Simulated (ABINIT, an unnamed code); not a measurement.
Two runs on TlBr (Pm-3m).

Symmetry: Pm-3m, No. 221, cubic system. The conventional cell has a = 3.980 Å, b = 3.980 Å, c = 3.980 Å, α = 90.00°, β = 90.00°, γ = 90.00°. Nearest to Tl lie 8 Br at 3.45 Å. Nearest to Br lie 8 Tl at 3.45 Å. Farther neighbours and most contacts between anions are not listed.

```
Tl Br
1.0
     3.98000    0.00000    0.00000
     0.00000    3.98000    0.00000
     0.00000    0.00000    3.98000
Tl Br
1 1
Direct
  0.00000 0.00000 0.00000
  0.50000 0.50000 0.50000
```

The cell and positions come from the Crystallography Open Database and are kept as given unless a step says otherwise. Spin-orbit coupling is left out unless a run names it.

The first (ABINIT, G0W0 on PBE, norm-conserving files, 2×2×2 mesh, 51 bands, screening to 114.3 eV, Godby-Needs plasmon pole) moved the gap on the mesh from 1.86 eV to 2.33 eV.

Question: What gap does the second give (ABINIT, G0W0 on PBE, norm-conserving files, 2×2×2 mesh, 51 bands, screening to 114.3 eV, Hybertsen-Louie plasmon pole)?

2.34 eV, that is +0.01 eV from the first. These two treatments agree here; that need not hold for other pole counts or grids.

In the G0W0 run levels were corrected at 2 k points alone, so a gap called «on the mesh» is the least over those, and an edge elsewhere would be missed.

The 2×2×2 mesh is coarse for this cell, which bears on the long-range parts of exchange and screening.

Measured cost of this study's runs, whether or not they are used above (ABINIT, PBE, TlBr, 2 atoms, cutoff 27 Ha), all on 1 thread of Arm Neoverse V2, shared host:

| run | k-mesh | bands | screening cutoff | frequencies | runs | wall time |
| --- | --- | --- | --- | --- | --- | --- |
| SCF | 6×6×6 | – | – | – | 1 | 19 s |
| states at fixed density | 2×2×2 | 122 | – | – | 1 | 39 s |
| screening | 2×2×2 | 51 | 4.2 Ha | plasmon pole | 1 | 4.7 s |
| G0W0 self-energy | 2×2×2 | 51 | 4.2 Ha | plasmon pole | 2 | 5.6 to 5.7 s each |

Each time is that of one step. Some steps read the files of earlier runs, which need not all be listed here.

[Paths, hosts, dates, memory and timing lines, banners, echoed tables and standing remarks are left out of the program output.]

[Logs are printed without paths, hosts, clocks, repeated set-up lines and the standing remarks that a program may print on its own settings, such as how far it seeks lower states.]

[Runs of the session that timed out or met a known fault of the program may be left out.]

[Hosts, paths, dates, database ids (printed as entryN), source tags and the programs' standing remarks are cut or masked in the printed files.]

[G0W0 gaps are taken among the corrected bands and points alone; a level outside them can change the order at an edge.]

[Where the unnamed code stands beside ABINIT at settings called matched, ABINIT's density can come from a denser mesh and the files from another edition; pairs whose starting gaps differed by over 0.03 eV were left out, so agreement reads better than it is.]
